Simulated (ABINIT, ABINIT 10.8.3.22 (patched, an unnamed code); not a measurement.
# Converging GW for KMgH3 (Pm-3m) in ABINIT

Wanted: a converged G0W0 gap of KMgH3 (Pm-3m), or an estimate of the limit.

Program: ABINIT 10.8.3.22 (patched build). Level of theory: LDA and many-body steps on it, plane waves. Results are calculated unless marked as measured.

## Step 1: Starting point

The structure is cubic, space group Pm-3m (No. 221). The conventional cell has a = 4.025 Å, b = 4.025 Å, c = 4.025 Å, α = 90.00°, β = 90.00°, γ = 90.00°. Nearest to K lie 12 H at 2.85 Å. Nearest to Mg lie 6 H at 2.01 Å. H has 2 Mg at 2.01 Å and 8 H at 2.85 Å and 4 K at 2.85 Å nearest. Farther neighbours are not listed.

Structure file:

```cif
data_structure
_symmetry_space_group_name_H-M 'P 1'
_symmetry_Int_Tables_number 1
_cell_length_a 4.0250
_cell_length_b 4.0250
_cell_length_c 4.0250
_cell_angle_alpha 90.000
_cell_angle_beta 90.000
_cell_angle_gamma 90.000
_cell_volume 65.21
loop_
_atom_site_label
_atom_site_type_symbol
_atom_site_fract_x
_atom_site_fract_y
_atom_site_fract_z
_atom_site_occupancy
K1 K 0.00000 0.00000 0.00000 1
Mg2 Mg 0.50000 0.50000 0.50000 1
H3 H 0.00000 0.50000 0.50000 1
H4 H 0.50000 0.00000 0.50000 1
H5 H 0.50000 0.50000 0.00000 1
```

The cell and positions come from the Crystallography Open Database and are kept as given unless a step says otherwise.

## Step 2: Empty states on the mesh, 2×2×2 mesh, 126 bands

This step: ABINIT 10.8.3.22 (patched build); DFT, LDA, plane waves, norm-conserving pseudopotentials.

The sums over transitions need many empty states on a uniform mesh; this step solves for them.

Input file run.abi:

```
acell 3*1.0 Angstrom
rprim 
  4.025000000000 0.000000000000 0.000000000000
  0.000000000000 4.025000000000 0.000000000000
  0.000000000000 0.000000000000 4.025000000000
ntypat 3
znucl 19 12 1
natom 5
typat 1 2 3 3 3
xred 
  0.000000000000 0.000000000000 0.000000000000
  0.500000000000 0.500000000000 0.500000000000
  0.000000000000 0.500000000000 0.500000000000
  0.500000000000 0.000000000000 0.500000000000
  0.500000000000 0.500000000000 0.000000000000
pp_dirpath "pseudos"
pseudos "K.upf, Mg.upf, H.upf"
ecut 38
ngkpt 2 2 2
nshiftk 1
shiftk 0 0 0
kptopt 1
chksymbreak 0
iscf -2
irdden 1
istwfk *1
nband 126
nbdbuf 10
tolwfr 1e-09
nstep 60
prtvol 0
indata_prefix "in"
outdata_prefix "out"
tmpdata_prefix "tmp"
```

The run is started by

```
$ abinit run.abi > log
```

Numbers of over 12 decimals in the logs are rounded to 6 here.

What it wrote:

```text
.Version 10.8.3.22 of ABINIT. v10.8.2 released Aug 2026.

 Symmetries : space group Pm -3 m (#221); Bravais cP (primitive cubic)
[... echo of the input left out ...]
== DATASET  1 ==================================================================
-   mpi_nproc: 1, omp_nthreads: -1 (-1 if OMP is not activated)

--- !DatasetInfo
iteration_state: {dtset: 1, }
dimensions: {natom: 5, nkpt: 4, mband: 126, nsppol: 1, nspinor: 1, nspden: 1, mpw: 4950, }
cutoff_energies: {ecut:  38.0, pawecutdg:  -1.0, }
[...]
2.64519    2.64519    2.67729    2.67729    2.71196    2.71196    2.71196    2.75776
   2.75776    2.75776    2.77217    2.79156    2.79156    2.87155    2.87156    2.87156
   2.90677    2.90679    2.90702    2.91785    2.94454    2.94626
 prteigrs : prtvol=0 or 1, do not print more k-points.

== END DATASET(S) ==============================================================
================================================================================

 -outvars: echo values of variables after computation  --------
            nband         126
             nkpt           4
          spgroup         221
 [... the other variables as echoed above ...]

 Calculation completed.
```

The job ended after 64 s (1 MPI rank of Arm Neoverse V1, shared host; peak memory 0.11 GiB).

Numbers from this step:

```yaml
gap: 2.048 eV
k_of_the_valence_top: 0.5, 0, 0
k_of_the_conduction_bottom: 0.5, 0.5, 0.5
least_direct_gap: 4.216 eV
k_points_computed: 4
lowest_point_of_the_top_converged_band_above_the_valence_top: 70.7572 eV
```

On this mesh the gap is 2.048 eV.

The density comes from a self-consistent run that is not shown.

## Step 3: Screening, 2×2×2 mesh, 24 bands, screening to 62.6 eV

The RPA dielectric matrix is built and inverted for each q.

This step: RPA screening on LDA, plane waves, norm-conserving pseudopotentials.

run.abi, as its differences from that of step 2:

```diff
@@ -23,10 +23,11 @@
 chksymbreak 0
-iscf -2
-irdden 1
 istwfk *1
-nband 126
-nbdbuf 10
-tolwfr 1e-09
-nstep 60
-prtvol 0
+occopt 1
+irdwfk 1
+optdriver 3
+nband 24
+ecuteps 2.3
+inclvkb 2
+awtr 1
+symchi 1
 indata_prefix "in"
```

The run is started by

```
$ abinit run.abi > log
```

What it wrote:

```text
.Version 10.8.3.22 of ABINIT. v10.8.2 released Aug 2026.

 Symmetries : space group Pm -3 m (#221); Bravais cP (primitive cubic)
[... echo of the input left out ...]
== DATASET  1 ==================================================================
-   mpi_nproc: 1, omp_nthreads: -1 (-1 if OMP is not activated)

--- !DatasetInfo
iteration_state: {dtset: 1, }
dimensions: {natom: 5, nkpt: 4, mband: 24, nsppol: 1, nspinor: 1, nspden: 1, mpw: 4950, }
cutoff_energies: {ecut:  38.0, pawecutdg:  -1.0, }
electrons: {nelect:   2.20000000E+01, charge:   0.00000000E+00, occopt:   1.00000000E+00, tsmear:   1.00000000E-02, }

 SCREENING: Calculation of the susceptibility and dielectric matrices

 Based on a program developped by R.W. Godby, V. Olevano, G. Onida, and L. Reining.
 Incorporated in ABINIT by V. Olevano, G.-M. Rignanese, and M. Torrent.
.Using double precision arithmetic ; gwpc =  8

[... cell and pseudopotentials left out ...]
--------------------------------------------------------------------------------

 ==== K-mesh for the wavefunctions ====
 Number of points in the irreducible wedge :     4
[... list of points left out ...]
 Together with 48 symmetry operations and time-reversal symmetry
 yields     8 points in the full Brillouin Zone.

 ==== Q-mesh for the screening function ====
 Number of points in the irreducible wedge :     4
[... list of points left out ...]
 Together with 48 symmetry operations and time-reversal symmetry
 yields     8 points in the full Brillouin Zone.

 setmesh: FFT mesh size selected  =    25x   25x   25
          total number of points  =        15625

 vcoul_init : cutoff-mode = AUXILIARY_FUNCTION
 q-points for optical limit:   1
     1)      0.000010    0.000020    0.000030

- screening: taking advantage of time-reversal symmetry
- Maximum band index for partially occupied states nbvw = 11
- Remaining bands to be divided among processors   nbcw = 13
- Number of bands treated by each node ~13

 Number of electrons calculated from density =   22.0000; Expected =   22.0000
 average of density, n =  0.049995
 r_s =    1.6839
 omega_plasma =   21.5685 [eV]

 calculating chi0 at frequencies [eV] :
  1    0.000000E+00    0.000000E+00
  2    0.000000E+00    2.156849E+01

--------------------------------------------------------------------------------
  q-point number  1        q = ( 0.000000, 0.000000, 0.000000) [r.l.u.]
--------------------------------------------------------------------------------
[... chi0 elements left out ...]
 For q-point:  0.000010 0.000020 0.000030
  dielectric constant =   4.3454
  dielectric constant without local fields =   4.8746

  Average fulfillment of the sum rule on Im[epsilon] for q-point    1 :     21.36  [%]
[... wings left out ...]
  q-point number  2        q = ( 0.500000, 0.000000, 0.000000) [r.l.u.]
--------------------------------------------------------------------------------
[... chi0 elements left out ...]
  Average fulfillment of the sum rule on Im[epsilon] for q-point    2 :     33.88  [%]

 [... 2 further q-points ...]
```

Run time: 4 s. Hardware: 1 MPI rank; peak memory 0.15 GiB.

Numbers from this step:

| Property | Result |
| --- | --- |
| ε∞ with local fields, on this mesh, along the program's q direction | 4.345 |
| the same without local fields | 4.875 |
| plasma frequency | 21.57 eV |
| plane waves in the screening matrix | 81 |

Local fields lower ε∞ by 11 %. On a Γ-centred mesh this coarse the value itself is usually too large, while a short band sum pulls it down.

## Step 4: 24 bands, 62.6 eV

The self-energy is evaluated for the states that the input lists, and the levels follow from it, in one-shot runs by the linearised quasiparticle equation.

This step: G0W0 on LDA, plane waves, norm-conserving pseudopotentials.

run.abi, as its differences from that of step 3:

```diff
@@ -26,8 +26,19 @@
 irdwfk 1
-optdriver 3
+optdriver 4
 nband 24
+gwcalctyp 0
+ecutsigx 38
+symsigma 1
+nkptgw 3
+kptgw 
+  0.5000000000 0.0000000000 0.0000000000
+  0.5000000000 0.5000000000 0.5000000000
+  0.0000000000 0.0000000000 0.0000000000
+bdgw 
+  10 13
+  9 15
+  10 14
 ecuteps 2.3
-inclvkb 2
-awtr 1
-symchi 1
+irdscr 1
+ppmodel 1
 indata_prefix "in"
```

The run is started by

```
$ abinit run.abi > log
```

What it wrote:

```text
.Version 10.8.3.22 of ABINIT. v10.8.2 released Aug 2026.

 Symmetries : space group Pm -3 m (#221); Bravais cP (primitive cubic)
[... echo of the input left out ...]
== DATASET  1 ==================================================================
-   mpi_nproc: 1, omp_nthreads: -1 (-1 if OMP is not activated)

--- !DatasetInfo
iteration_state: {dtset: 1, }
dimensions: {natom: 5, nkpt: 4, mband: 24, nsppol: 1, nspinor: 1, nspden: 1, mpw: 4950, }
cutoff_energies: {ecut:  38.0, pawecutdg:  -1.0, }
electrons: {nelect:   2.20000000E+01, charge:   0.00000000E+00, occopt:   1.00000000E+00, tsmear:   1.00000000E-02, }

 SIGMA: Calculation of the GW corrections

 Based on a program developped by R.W. Godby, V. Olevano, G. Onida, and L. Reining.
 Incorporated in ABINIT by V. Olevano, G.-M. Rignanese, and M. Torrent.
.Using double precision arithmetic ; gwpc =  8

[... cell and pseudopotentials left out ...]
--------------------------------------------------------------------------------

 ==== K-mesh for the wavefunctions ====
 Number of points in the irreducible wedge :     4
[... list of points left out ...]
 Together with 48 symmetry operations and time-reversal symmetry
 yields     8 points in the full Brillouin Zone.

 ==== Q-mesh for screening function ====
 Number of points in the irreducible wedge :     4
[... list of points left out ...]
 Together with 48 symmetry operations and time-reversal symmetry
 yields     8 points in the full Brillouin Zone.

 vcoul_init : cutoff-mode = AUXILIARY_FUNCTION
 q-points for optical limit:   1
     1)      0.000010    0.000020    0.000030
 setmesh: FFT mesh size selected  =    45x   45x   45
          total number of points  =        91125

 Number of electrons calculated from density =   22.0000; Expected =   22.0000
 average of density, n =  0.049995
 r_s =    1.6839
 omega_plasma =   21.5685 [eV]

 === KS Band Gaps ===
  >>>> For spin  1
   Minimum direct gap =   4.2158 [eV], located at k-point      :   0.5000  0.5000  0.5000
   Fundamental gap    =   2.0485 [eV], Top of valence bands at :   0.5000  0.0000  0.0000
                                       Bottom of conduction at :   0.5000  0.5000  0.5000
 SIGMA fundamental parameters:
 PLASMON POLE MODEL  1
 number of plane-waves for SigmaX                 4945
 number of plane-waves for SigmaC and W             81
 number of plane-waves for wavefunctions          4945
 number of bands                                    24
 number of independent spin polarizations            1
 number of spinorial components                      1
 number of k-points in IBZ                           4
 number of q-points in IBZ                           4
 number of symmetry operations                      48
 number of k-points in BZ                            8
 number of q-points in BZ                            8
 number of frequencies for dSigma/dE                 9
 frequency step for dSigma/dE [eV]                0.25
 number of omega for Sigma on real axis              0
 max omega for Sigma on real axis  [eV]           0.00
 zcut for avoiding poles [eV]                     0.10

 EPSILON^-1 parameters (SCR file):
 dimension of the eps^-1 matrix on file             81
 dimension of the eps^-1 matrix used                81
 number of plane-waves for wavefunctions          4945
 number of bands                                    24
 number of q-points in IBZ                           4
 number of frequencies                               2
 number of real frequencies                          1
 number of imag frequencies                          1

 matrix elements of self-energy operator (all in [eV])

 Perturbative Calculation

--- !SelfEnergy_ee
iteration_state: {dtset: 1, }
kpoint     : [   0.500,    0.000,    0.000, ]
spin       : 1
KS_gap     :    5.054
QP_gap     :    7.553
Delta_QP_KS:    2.499
data: !SigmaeeData |
     Band     E0 <VxcDFT>   SigX SigC(E0)      Z dSigC/dE  Sig(E)    E-E0       E
       10  -1.018 -10.065 -13.670   2.977   0.777  -0.286 -10.554  -0.488  -1.506
       11   1.864 -11.059 -14.320   2.884   0.795  -0.257 -11.359  -0.300   1.564
       12   6.918  -9.618  -4.223  -2.739   0.828  -0.208  -7.419   2.199   9.117
       13   6.918  -9.618  -4.223  -2.739   0.828  -0.208  -7.419   2.199   9.117

--- !SelfEnergy_ee
iteration_state: {dtset: 1, }
kpoint     : [   0.500,    0.500,    0.500, ]
spin       : 1
KS_gap     :    4.216
QP_gap     :    6.524
Delta_QP_KS:    2.308
data: !SigmaeeData |
     Band     E0 <VxcDFT>   SigX SigC(E0)      Z dSigC/dE  Sig(E)    E-E0       E
        9  -0.303 -10.514 -14.164   3.035   0.781  -0.280 -10.994  -0.481  -0.784
       10  -0.303 -10.514 -14.164   3.035   0.781  -0.280 -10.994  -0.481  -0.784
[...]
--- !SelfEnergy_ee
iteration_state: {dtset: 1, }
kpoint     : [   0.000,    0.000,    0.000, ]
spin       : 1
KS_gap     :    5.981
QP_gap     :    8.268
Delta_QP_KS:    2.287
data: !SigmaeeData |
     Band     E0 <VxcDFT>   SigX SigC(E0)      Z dSigC/dE  Sig(E)    E-E0       E
[...]
12   7.350  -9.313  -4.160  -2.732   0.826  -0.210  -7.312   2.001   9.352
       13   7.350  -9.313  -4.160  -2.732   0.826  -0.210  -7.312   2.001   9.351
       14   7.350  -9.313  -4.160  -2.732   0.826  -0.210  -7.312   2.001   9.351

== END DATASET(S) ==============================================================
================================================================================

 -outvars: echo values of variables after computation  --------
           etotal      0.0000000000E+00
            nband          24
             nkpt           4
          spgroup         221
 [... the other variables as echoed above ...]

 Calculation completed.
```

Wall time 4.4 s (1 MPI rank); peak memory 0.19 GiB.

Numbers from this step:

| Property | Result |
| --- | --- |
| G0W0 gap on the points computed | 4.176 eV |
| starting gap on the mesh | 2.048 eV |
| k of the valence top | 0.5, 0, 0 |
| k of the conduction bottom | 0.5, 0.5, 0.5 |
| Z at the valence top | 0.795 |
| Z at the conduction bottom | 0.828 |
| least direct G0W0 gap on the computed points | 6.524 eV |

The gap on the mesh goes from 2.05 eV to 4.18 eV, a correction of +2.13 eV.

## Step 5: Screening, 2×2×2 mesh, 54 bands, screening to 114.3 eV

This step: RPA screening on LDA, plane waves, norm-conserving pseudopotentials.

run.abi, as its differences from that of step 4:

```diff
@@ -26,19 +26,8 @@
 irdwfk 1
-optdriver 4
-nband 24
-gwcalctyp 0
-ecutsigx 38
-symsigma 1
-nkptgw 3
-kptgw 
-  0.5000000000 0.0000000000 0.0000000000
-  0.5000000000 0.5000000000 0.5000000000
-  0.0000000000 0.0000000000 0.0000000000
-bdgw 
-  10 13
-  9 15
-  10 14
-ecuteps 2.3
-irdscr 1
-ppmodel 1
+optdriver 3
+nband 54
+ecuteps 4.2
+inclvkb 2
+awtr 1
+symchi 1
 indata_prefix "in"
```

The run is started by

```
$ abinit run.abi > log
```

What it wrote:

```text
.Version 10.8.3.22 of ABINIT. v10.8.2 released Aug 2026.

 Symmetries : space group Pm -3 m (#221); Bravais cP (primitive cubic)
[... echo of the input left out ...]
== DATASET  1 ==================================================================
-   mpi_nproc: 1, omp_nthreads: -1 (-1 if OMP is not activated)

--- !DatasetInfo
iteration_state: {dtset: 1, }
dimensions: {natom: 5, nkpt: 4, mband: 54, nsppol: 1, nspinor: 1, nspden: 1, mpw: 4950, }
cutoff_energies: {ecut:  38.0, pawecutdg:  -1.0, }
electrons: {nelect:   2.20000000E+01, charge:   0.00000000E+00, occopt:   1.00000000E+00, tsmear:   1.00000000E-02, }

 SCREENING: Calculation of the susceptibility and dielectric matrices

 Based on a program developped by R.W. Godby, V. Olevano, G. Onida, and L. Reining.
 Incorporated in ABINIT by V. Olevano, G.-M. Rignanese, and M. Torrent.
.Using double precision arithmetic ; gwpc =  8

[... cell and pseudopotentials left out ...]
--------------------------------------------------------------------------------

 ==== K-mesh for the wavefunctions ====
 Number of points in the irreducible wedge :     4
[... list of points left out ...]
 Together with 48 symmetry operations and time-reversal symmetry
 yields     8 points in the full Brillouin Zone.

 ==== Q-mesh for the screening function ====
 Number of points in the irreducible wedge :     4
[... list of points left out ...]
 Together with 48 symmetry operations and time-reversal symmetry
 yields     8 points in the full Brillouin Zone.

 setmesh: FFT mesh size selected  =    27x   27x   27
          total number of points  =        19683

 vcoul_init : cutoff-mode = AUXILIARY_FUNCTION
 q-points for optical limit:   1
     1)      0.000010    0.000020    0.000030

- screening: taking advantage of time-reversal symmetry
- Maximum band index for partially occupied states nbvw = 11
- Remaining bands to be divided among processors   nbcw = 43
- Number of bands treated by each node ~43

 Number of electrons calculated from density =   22.0000; Expected =   22.0000
 average of density, n =  0.049995
 r_s =    1.6839
 omega_plasma =   21.5685 [eV]

 calculating chi0 at frequencies [eV] :
  1    0.000000E+00    0.000000E+00
  2    0.000000E+00    2.156849E+01

--------------------------------------------------------------------------------
  q-point number  1        q = ( 0.000000, 0.000000, 0.000000) [r.l.u.]
--------------------------------------------------------------------------------
[... chi0 elements left out ...]
 For q-point:  0.000010 0.000020 0.000030
  dielectric constant =   4.3774
  dielectric constant without local fields =   4.9156

  Average fulfillment of the sum rule on Im[epsilon] for q-point    1 :     44.37  [%]
[... wings left out ...]
  q-point number  2        q = ( 0.500000, 0.000000, 0.000000) [r.l.u.]
--------------------------------------------------------------------------------
[... chi0 elements left out ...]
  Average fulfillment of the sum rule on Im[epsilon] for q-point    2 :     51.36  [%]

 [... 2 further q-points ...]
```

Wall time 8.2 s (1 MPI rank); peak memory 0.17 GiB.

Numbers from this step:

```yaml
eps_infinity_with_local_fields_on_this_mesh_along_the_program_s_q_direction: 4.377
the_same_without_local_fields: 4.916
plasma_frequency: 21.57 eV
plane_waves_in_the_screening_matrix: 179
```

[end of part 1 of 2]

[Paths, hosts, dates, memory and timing lines, banners, echoed tables and standing remarks are left out of the program output.]

[Logs are printed without paths, hosts, clocks, repeated set-up lines and the standing remarks that a program may print on its own settings, such as how far it seeks lower states.]

[Runs of the session that timed out or met a known fault of the program may be left out.]

[Hosts, paths, dates, database ids (printed as entryN), source tags and the programs' standing remarks are cut or masked in the printed files.]

[G0W0 gaps are taken among the corrected bands and points alone; a level outside them can change the order at an edge.]

[Where the unnamed code stands beside ABINIT at settings called matched, ABINIT's density can come from a denser mesh and the files from another edition; pairs whose starting gaps differed by over 0.03 eV were left out, so agreement reads better than it is.]
